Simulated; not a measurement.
**The (001) face of hcp Hf (6-atom slab): surface electronic structure**

Wanted: the bands by layer, the work function or ionisation potential, and valence spectra of the (001) face of hcp Hf (6-atom slab). Spin–orbit coupling is left out of the bands unless a step names it.

Calculated with an electronic-structure code; DFT, PBEsol, plane-wave PAW, scalar-relativistic; PAW set soft_1.

This is a report of a sequence of runs, with most program output left out.

### Step 1. Set-up

The structure is hexagonal, space group P6_3/mmc (No. 194). The conventional cell has a = 3.197 Å, b = 3.197 Å, c = 5.058 Å, α = 90.00°, β = 90.00°, γ = 120.00°. Nearest to Hf lie 12 Hf at 3.13 to 3.20 Å.

### Step 2. The crystal that the slab is cut from

The crystal itself, as given and without relaxation, is the reference for what the surface changes.

Input file input.yaml:

```yaml
crystal:
  lattice:
    - [3.1967, 0.0, 0.0]
    - [-1.59835, 2.7684234083, 0.0]
    - [0.0, 0.0, 5.0578]
  atoms:
    - { symbol: Hf, position: [0.6666666667, 0.3333333333, 0.75] }
    - { symbol: Hf, position: [0.3333333333, 0.6666666667, 0.25] }
kpoints:
  mp_grid: { grid: [12, 12, 6] }
scf:
  occupations: { method: fermi_dirac, width: 0.05 }
  n_extra_bands: 4
hamiltonian:
  xc: pbesol
  pseudopotentials: { kind: paw, paw: { folder: soft_1 }, xc_functional: pbe }
output:
  forces: true
  stress: true
```

Started as:

```sh
dft run input.yaml --threads 4 --pin off --max-ram 14336MiB --backend cpu --events-out ev --progress --plain --runs-dir out
```

The job ended after 2.2 s (4 threads of Intel Xeon at 2.70GHz, shared host; peak memory 0.42 GiB; 6.8 s of CPU time).

Numbers from this step:

| Item | Value |
| --- | --- |
| free energy | -31197.5917 eV |
| energy at zero smearing | -31197.5848 eV |
| smearing term TS | 0.01393 eV |
| Fermi energy | 18.00 eV |
| symmetry operations | 24 |
| pressure | -3.716 GPa |

At this lattice the functional leaves a pressure of -3.7 GPa, which narrows the bands against the functional's own equilibrium.

The run ends at a pressure of -3.72 GPa.

### Step 3. Relaxing the atoms

System of this step: Hf. The cell holds 6 atoms: 6 Hf. Cell: a = 3.197 Å, b = 3.197 Å, c = 26.645 Å, α = 90.0°, β = 90.0°, γ = 120.0°. It derives from Hf. How the cell was made: stoichiometric; both faces alike. Regions: L1, 1 atom (1 Hf); L2, 1 atom (1 Hf); L3, 1 atom (1 Hf); mid, 1 atom (1 Hf); rest, 2 atoms (2 Hf). Vacuum lies along c.

The cut or typed positions aren't at rest, and spectra shift with geometry, so the relaxation comes first. 2 atoms are held to stand for the bulk.

Input file input.yaml:

```yaml
crystal:
  lattice:
    - [3.1967, 0.0, 0.0]
    - [-1.59835, 2.7684234083, 0.0]
    - [0.0, 0.0, 26.6445]
  atoms:
    - { symbol: Hf, position: [0.333333333, 0.666666667, 0.737281615] }
    - { symbol: Hf, position: [0.666666667, 0.333333333, 0.642368969] }
    - { symbol: Hf, position: [0.333333333, 0.666666667, 0.547456323] }
    - { symbol: Hf, position: [0.666666667, 0.333333333, 0.452543677] }
    - { symbol: Hf, position: [0.333333333, 0.666666667, 0.357631031] }
    - { symbol: Hf, position: [0.666666667, 0.333333333, 0.262718385] }
kpoints:
  mp_grid: { grid: [12, 12, 1] }
scf:
  occupations: { method: fermi_dirac, width: 0.05 }
  n_extra_bands: 8
hamiltonian:
  xc: pbesol
  pseudopotentials: { kind: paw, paw: { folder: soft_1 }, xc_functional: pbe }
output:
  forces: true
  write_potential: true
  volumetric_format: []
relax:
  f_tol: 0.03
  max_steps: 45
  constraints: [{ sites: [2, 3] }]
```

Run time: 34 s. Hardware: 4 threads; peak memory 0.95 GiB.

Step by step:

```csv
step,energy less that of the first step (eV),largest force component (eV/Å)
1,0.0000,0.8368
2,-0.1475,0.6288
3,-0.1880,0.1295
4,-0.1902,0.0092
5,-0.1902,0.0094
```

The run keeps the 12 symmetry operations that it works with, so distortions that break them were not tested.

The atoms that moved most (Å):

```csv
atom,dx,dy,dz,length
Hf6,0.000,0.000,0.190,0.190
Hf1,0.000,0.000,-0.190,0.190
Hf5,0.000,0.000,-0.011,0.011
Hf2,0.000,0.000,0.011,0.011
```

The relaxed structure:

```xyz
6
Lattice="3.1967 0.0000 0.0000 -1.5984 2.7684 0.0000 0.0000 0.0000 26.6445" Properties=species:S:1:pos:R:3
Hf    0.0000    1.8456   19.4545
Hf    1.5984    0.9228   17.1263
Hf    0.0000    1.8456   14.5867
Hf    1.5984    0.9228   12.0578
Hf    0.0000    1.8456    9.5182
Hf    1.5984    0.9228    7.1900
```

This step gave:

```yaml
free_energy: -93590.7149 eV
energy_at_zero_smearing: -93590.6870 eV
smearing_term_ts: 0.05579 eV
fermi_energy: 8.412 eV
symmetry_operations: 12
work_function_upper_face: 4.413 eV
work_function_lower_face: 4.413 eV
```

The relaxation ends 32 meV an atom lower, with a largest force component of 0.0094 eV/Å on the free atoms.

### Step 4. Bands by layer

The main run: bands along the zone's path, each state's share in the top and middle regions, the DOS and the planar potential.

Input file input.yaml:

```yaml
crystal:
  lattice:
    - [3.1967, 0.0, 0.0]
    - [-1.59835, 2.7684234083, 0.0]
    - [0.0, 0.0, 26.6445]
  atoms:
    - { symbol: Hf, position: [0.3333333333, 0.6666666667, 0.7301522908] }
    - { symbol: Hf, position: [0.6666666667, 0.3333333333, 0.6427690942] }
    - { symbol: Hf, position: [0.3333333333, 0.6666666667, 0.547456323] }
    - { symbol: Hf, position: [0.6666666667, 0.3333333333, 0.452543677] }
    - { symbol: Hf, position: [0.3333333333, 0.6666666667, 0.3572309058] }
    - { symbol: Hf, position: [0.6666666667, 0.3333333333, 0.2698477092] }
kpoints:
  mp_grid: { grid: [12, 12, 1] }
scf:
  occupations: { method: fermi_dirac, width: 0.05 }
  n_extra_bands: 9
hamiltonian:
  xc: pbesol
  pseudopotentials: { kind: paw, paw: { folder: soft_1 }, xc_functional: pbe }
output:
  forces: true
  write_potential: true
  volumetric_format: []
  dos:
    projected: true
    de: 0.05
    e_range: [-30, 12]
    method: { smearing: { sigma: 0.15, scheme: gaussian } }
  eigenstates:
    kpoints:
      - [0.33333333, 0.33333333, 0.0]
      - [0.31666667, 0.31666667, 0.0]
      - [0.3, 0.3, 0.0]
      - [0.28333333, 0.28333333, 0.0]
      - [0.26666667, 0.26666667, 0.0]
      - [0.25, 0.25, 0.0]
      # [... 40 more points ...]
      - [0.36666667, 0.26666667, 0.0]
      - [0.35, 0.3, 0.0]
    e_range: [-8.0, 4.0]
    unfold:
      supercell_matrix: [[1, 0, 0], [0, 1, 0], [0, 0, 1]]
      layers:
        axis: 3
        edges: [0.119723, 0.404887, 0.404987, 0.595013, 0.595113, 0.880276]
```

Run time: 25 s. Hardware: 4 threads; peak memory 1.1 GiB.

Numbers from this step:

| Property | Result |
| --- | --- |
| zero of energy | Fermi level |
| share of occupied states in no projected shell | 0.0038 of the occupied states in the window |
| DOS at the Fermi level | 6.681 states/eV/cell |
| work function, upper face | 4.414 eV |
| work function, lower face | 4.414 eV |

A(k,E), total over k along the path and E. Zero: Fermi level.

Ten even steps from '0' (0.0 eV⁻¹) to '9' (15.5 eV⁻¹), each cell a mean:
```
000232233479997533345543322100
122211222234343212122111233221
643332111332223421101222233556
343100023222222233221000002233
002322333210001233211000000000
123343431000000012332233333222
454444210000000000122221222344
721101100000000000001111111347
253211110000000000111000002342
002111010000000001112221233200
000210101000000011011123322000
000011010110001100101133320000
000011001011111000011210000000
000001000100000100111000000000
000000100011111001010000000000
000000110100000000100000000000
000000001010001001000000000000
000000001100100011000000000000
000000000010001010000000000000
000000000111110100000000000000
000000000001110000000000000000
000000000000000000000000000000
```
Columns: k along the path (Å⁻¹) from 0 to 3.10; rows upwards: E (eV) from -7.7 to 1.29.

A(k,E), top over k along the path and E. Zero: Fermi level.

Ten even steps from '_' (0.00 eV⁻¹) to '@' (5.48 eV⁻¹), each cell a mean:
```
______----::::----==##@@@@@@%%++------====++------::--..____
..----::....::::::::::==------::..::............::----::::..
**==------::......----::::::----::______..------------++****
------________::----::::--::::--::------..__________::::::--
____::--::--------::..______..::----..______________________
::::----==::==--..______________..::----::..::::::::::::--::
========++++::______________________..::::::::::::::::----==
**::....__....__________________________..............::==**
::==--::..__..______________________....____________::----::
____::......__..__________________......::::....::----::____
______....__..__..______________....__....::--------..______
________....__..__....________....__..__....::::::..________
__________..________..........________......________________
__________..______..____..____..____......__________________
____________..______..........____......____________________
______________..__..________________..______________________
________________..__..______..____..________________________
________________....____________..__________________________
____________________..______....____________________________
______________________......________________________________
____________________________________________________________
____________________________________________________________
```
Columns: k along the path (Å⁻¹) from 0 to 3.10; rows upwards: E (eV) from -7.7 to 1.29.

A(k,E), middle over k along the path and E. Zero: Fermi level.

Ten even steps from '_' (0.00 eV⁻¹) to '@' (4.58 eV⁻¹), each cell a mean:
```
______..------==--==**%%@@%%**==------++++##++====::..______
........::::==--::::==++==++++::::--::--==::::::--==::......
==--==++++==::....++==========++--..::..__........::--======
====--..______::==::............--==....____________::--====
____::--::::--==::--..______..::::::==--::..__________..____
__..----==++==--::______________..--::::--==++++**++++--::__
++**======--::..__________________..::::..............--++**
@@--..........__________________________......::....::++**@@
--##==--::......____________________::::..________..--::++--
____--......__....________________::....::::::::::--::==..__
______--..__..__....__________..::____........::..::==______
______..::..__..__..::______....____..__....==++++--________
________::__..__..____::::::..__..____....--..______________
__________..__..__..__________..____..__::__________________
__________....______..........____..__::____________________
____________::____..________________..______________________
______________..____..______..____....______________________
______________....______....______..________________________
________________....____________..__________________________
__________________....______....____________________________
____________________..::::::..______________________________
____________________________________________________________
```
Columns: k along the path (Å⁻¹) from 0 to 3.10; rows upwards: E (eV) from -7.7 to 1.29.

Peaks of A(k,E) at the labelled points: for each region the eleven nearest the zero at most, each over 6 % of that point's highest, and the highest may be left out; weight and spread sum the levels within three half widths or 0.3 eV, so near peaks share levels. Peaks of the spectral function, the first 40 of 78 rows:

```csv
point,weight on,E (eV),A (1/eV),weight near the peak,rms spread of levels (eV)
K,total,-2.06,7.912,4,0.095
K,total,-1.82,20.59,7,0.128
K,total,-1.76,19.19,7,0.128
K,total,-1.6,9.223,8,0.186
K,total,-1.38,13.58,5,0.175
K,total,-1.14,13.6,4,0.122
K,total,-0.06,13.79,6,0.113
K,total,0.18,22.88,6,0.113
K,total,0.5,13.46,4,0.15
K,top,-2.06,2.349,1.415,0.088
K,top,-1.84,6.566,2.095,0.129
K,top,-1.6,2.835,2.25,0.18
K,top,-1.38,3.189,1.746,0.184
K,top,-1.14,6.422,1.417,0.115
K,top,-0.06,4.061,2.171,0.108
K,top,0.2,9.094,2.171,0.108
K,top,0.5,5.32,1.775,0.149
K,middle,-2.06,3.211,1.168,0.109
K,middle,-1.76,10.11,2.806,0.127
K,middle,-1.62,3.587,3.496,0.187
K,middle,-1.38,7.19,1.508,0.108
K,middle,-0.06,5.661,1.657,0.11
K,middle,0.16,5.337,1.657,0.11
K,middle,0.5,2.816,0.449,0.078
Γ,total,-7.16,6.368,1,0
Γ,total,-6.62,6.446,1,0
Γ,total,-5.78,6.241,1,0
Γ,total,-4.8,6.31,1,0
Γ,total,-4.08,6.544,1,0
Γ,total,-3.76,6.487,1,0
Γ,total,-0.18,12.67,2,0.002
Γ,total,0.46,12.81,2,0.002
Γ,total,0.96,31.79,9,0.086
Γ,total,1.08,21.84,9,0.086
Γ,top,-7.16,1.499,0.233,0
Γ,top,-6.62,2.772,0.432,0
Γ,top,-5.78,2.019,0.323,0
Γ,top,-4.8,2.007,0.317,0
Γ,top,-4.08,2.834,0.438,0
Γ,top,-3.76,1.683,0.255,0
```

The DOS has structure finer than the step of the table below, so its rows give means over 2 eV, whole bins alone (the curve runs from -30.0 to 1.02 eV). Peaks (eV: height): total -11.8: 138; Hf 4f -11.8: 138; Hf 5d -2.5: 4.97, -1.1: 8.69, 0.3: 8.31; Hf 6s -5.0: 1.04, -4.5: 1.41, -3.8: 1.67, -3.1: 1.48; Hf 6p* -1.1: 0.383, 0.3: 0.769.

* holds the states left over by the projection beside any projected weight of its own. DOS against E, zero at the Fermi level; means over each step; values in states/eV/cell:

```csv
E (eV),total,Hf 4f,Hf 5d,Hf 6s,Hf 6p*,Hf 5p
-14,0,0,0,0,0,0
-12,42.0,42.0,0.0338,0.00456,0.00170,0
-10,0,0,0,0,0,0
-8,0.0217,0,4.4e-5,0.0215,1.6e-4,0
-6,0.619,0,0.0389,0.565,0.0148,0
-4,2.44,0.00169,1.20,1.18,0.0612,0
-2,5.48,0.00689,4.76,0.561,0.153,0
0,7.57,0.0108,6.61,0.476,0.470,0
```

This run's widths, added to any smearing of the DOS itself: Gaussian 0.6 eV, Lorentzian 0.1 eV. The intensity by binding energy, zero at the Fermi level; values in % of the maximum within 13 eV:

```csv
binding energy (eV),21.2 eV,60 eV,1486.7 eV,2150 eV,9251.7 eV
0,41.5,7.45,0.455,0.723,4.18
2,54.5,8.01,0.639,1.02,6.00
4,13.1,1.94,0.212,0.338,3.02
6,0.710,0.186,0.0706,0.0920,0.898
8,0.115,0.119,0.108,0.109,0.132
10,0.0622,0.486,0.525,0.526,0.536
12,-,94.4,82.8,82.4,81.7
14,-,0.352,0.323,0.323,0.325
16,-,0.0913,0.0851,0.0851,0.0888
18,-,0.0425,0.0389,0.0390,0.0429
20,-,0.0252,0.0223,0.0224,0.0270
22,-,0.0174,0.0145,0.0147,0.0208
24,-,0.0139,0.0103,0.0107,0.0205
26,-,0.0143,0.00810,0.00878,0.0299
28,-,0.0315,0.00862,0.0114,0.0991
```

Maxima picked by a test of local sharpness, so broad peaks and shoulders can be missing; peaks within 0.45 eV of a curve's cut are left out. Valence peaks, by row:

```csv
photon energy (eV),binding energy (eV),height (% of the maximum within 13 eV),main shell,its share (%)
21.2,2.35,56.19,Hf 5d,99.8
21.2,1.05,100,Hf 5d,99.76
60,11.9,100,Hf 4f,99.85
60,2.45,8.37,Hf 5d,98.8
60,1.05,15.85,Hf 5d,99.38
1487,11.8,100,Hf 4f,99.99
2150,11.8,100,Hf 4f,99.98
9252,11.8,100,Hf 4f,99.88
9252,2.45,6.555,Hf 5d,83.49
9252,1,10.39,Hf 5d,91.87
```

The planar mean, electrostatic potential oscillates, so the rows of the table below give means over windows of 2.52 Å about each position, cut where the curve ends. Its maxima inside the range that stand out by 2 % of the span (Å: eV): 8.3: -1.73, 10.8: -0.489, 13.3: -0.596, 15.8: -0.489, 18.4: -1.73. Its minima: 7.1: -12.0, 9.5: -11.7, 12.0: -11.7, 14.7: -11.7, 17.2: -11.7, 19.5: -12.0.

From the Fermi level. The planar mean, electrostatic potential by z; means over each step:

```csv
z (Å),"planar mean, electrostatic potential (eV)"
1.26,4.41
3.78,4.32
6.30,-4.14
8.82,-7.47
11.34,-6.63
13.86,-6.69
16.38,-6.59
18.90,-7.46
21.42,2.23
23.94,4.41
26.46,4.41
```

Shapes are the site's partial DOS without matrix elements, which overweights lines from ligand s bands. The intensity, Hf L-beta5 by emission energy less the core level's binding energy, zero at the Fermi level; read off at these points:

```csv
emission energy less the core level's binding energy (eV),"intensity, Hf L-beta5 (% of the unpolarised maximum)"
-29.0,0.950
-28.0,1.01
-27.0,1.08
-26.0,1.16
-25.0,1.26
-24.0,1.37
-23.0,1.50
-22.0,1.65
-21.0,1.82
-20.0,2.03
-19.0,2.27
-18.0,2.56
-17.0,2.92
-16.0,3.35
-15.0,3.90
-14.0,4.61
-13.0,5.51
-12.0,6.62
-11.0,7.95
-10.0,9.70
-9.0,12.2
-8.0,16.0
-7.0,21.8
-6.0,30.7
-5.0,44.3
-4.0,63.0
-3.0,83.3
-2.0,97.7
-1.5,100.0
-1.0,97.9
0.0,81.2
1.0,58.0
```

Sums over each group's atoms; left-over states aren't shared out by site; the window's lower edge cuts through Hf 5p, whose entries are artefacts of the cut. Site centres, by row:

```csv
group,element,shell,occupied states,centre of occupied part (eV),centre up to the window's top (eV)
layer 1,Hf,6s,0.9562,-3.197,-2.827
layer 1,Hf,5p,0.0694,-29.96,-29.96
layer 1,Hf,5d,2.934,-1.483,-0.7409
layer 1,Hf,4f,13.99,-11.97,-11.97
layer 2,Hf,6s,0.8007,-4.002,-3.651
layer 2,Hf,5p,0.7299,-29.96,-29.96
layer 2,Hf,5d,3.057,-1.851,-1.189
layer 2,Hf,4f,13.99,-11.57,-11.57
layer 3,Hf,6s,0.8217,-3.941,-3.485
layer 3,Hf,5p,0.1213,-29.96,-29.96
layer 3,Hf,5d,3.051,-1.758,-1.006
layer 3,Hf,4f,13.99,-11.77,-11.77
middle,Hf,6s,0.8217,-3.941,-3.485
middle,Hf,5p,0.1213,-29.96,-29.96
middle,Hf,5d,3.051,-1.758,-1.006
middle,Hf,4f,13.99,-11.77,-11.77
other layers,Hf,6s,1.757,-3.564,-3.197
other layers,Hf,5p,0.7993,-29.96,-29.96
other layers,Hf,5d,5.991,-1.671,-0.954
other layers,Hf,4f,27.98,-11.77,-11.77
```

Shapes are the site's partial DOS without matrix elements, which overweights lines from ligand s bands. Emission peaks, by row:

```csv
line,energy (eV),height (%)
Hf L-beta5,-1.5,100
```

Recipe: projected DOS times atomic cross section and asymmetry factor (unpolarised light, 60° from the beam), occupied states only, Fermi edge at 300 K, a Lorentzian width of 0.1 eV growing by 0 eV per eV of binding energy, and a resolution of 0.6 eV. Each atom is damped by exp[−depth/(λ cos θ)], θ = 60° from the normal, λ from the universal curve. Curves are cut 10 eV under the photon energy, above any shell that the free atom's threshold puts out of reach, or at the lower edge of the window: 10.7 eV at 21.2 eV, 30 eV at 60 eV, 30 eV at 1486.7 eV, 30 eV at 2150 eV and 30 eV at 9251.7 eV. A star in tables and legends marks shells that hold the states left over by the projection (0.4 % of the filled ones), a stand-in for orbitals that the files don't project on. Matrix elements of the solid and inelastic losses aren't modelled, nor non-dipole terms, which matter above 3 keV.

Share of each shell in the spectrum's area (%), by photon energy:

```csv
shell,21.2 eV,60 eV,1486.7 eV,2150 eV,9251.7 eV
Hf 6s,0.1,0.3,0.2,0.3,5.3
Hf 5p,0.0,2.1,0.3,0.7,7.9
Hf 5d,99.7,29.5,2.9,4.6,18.2
Hf 4f,0.0,68.1,96.6,94.4,68.4
```

The window's lower edge cuts through Hf 5p, so the shares at energies that reach it are artefacts of the cut.

Cross sections used, in Mb an electron:

```csv
shell,21.2 eV,60 eV,1486.7 eV,2150 eV,9251.7 eV
Hf 6s,0.019,0.012,2.0e-4,1.1e-4,7.6e-6
Hf 5p,-,0.58,0.0023,0.0013,6.4e-5
Hf 5d,4.4,0.33,1.0e-3,4.6e-4,7.9e-6
Hf 4f,-,0.17,0.0073,0.0021,6.5e-6
```

(Part 1 of 2 ends here.)

[Logs are printed without paths, hosts, clocks, repeated set-up lines and the standing remarks that a program may print on its own settings, such as how far it seeks lower states.]

[Hosts, paths, dates, database ids (printed as entryN), source tags and the programs' standing remarks are cut or masked in the printed files.]

[Maps of the electrostatic potential energy from the program leave out the sawtooth potential of an applied field or a dipole correction, so their vacuum need not be flat; work functions include it.]
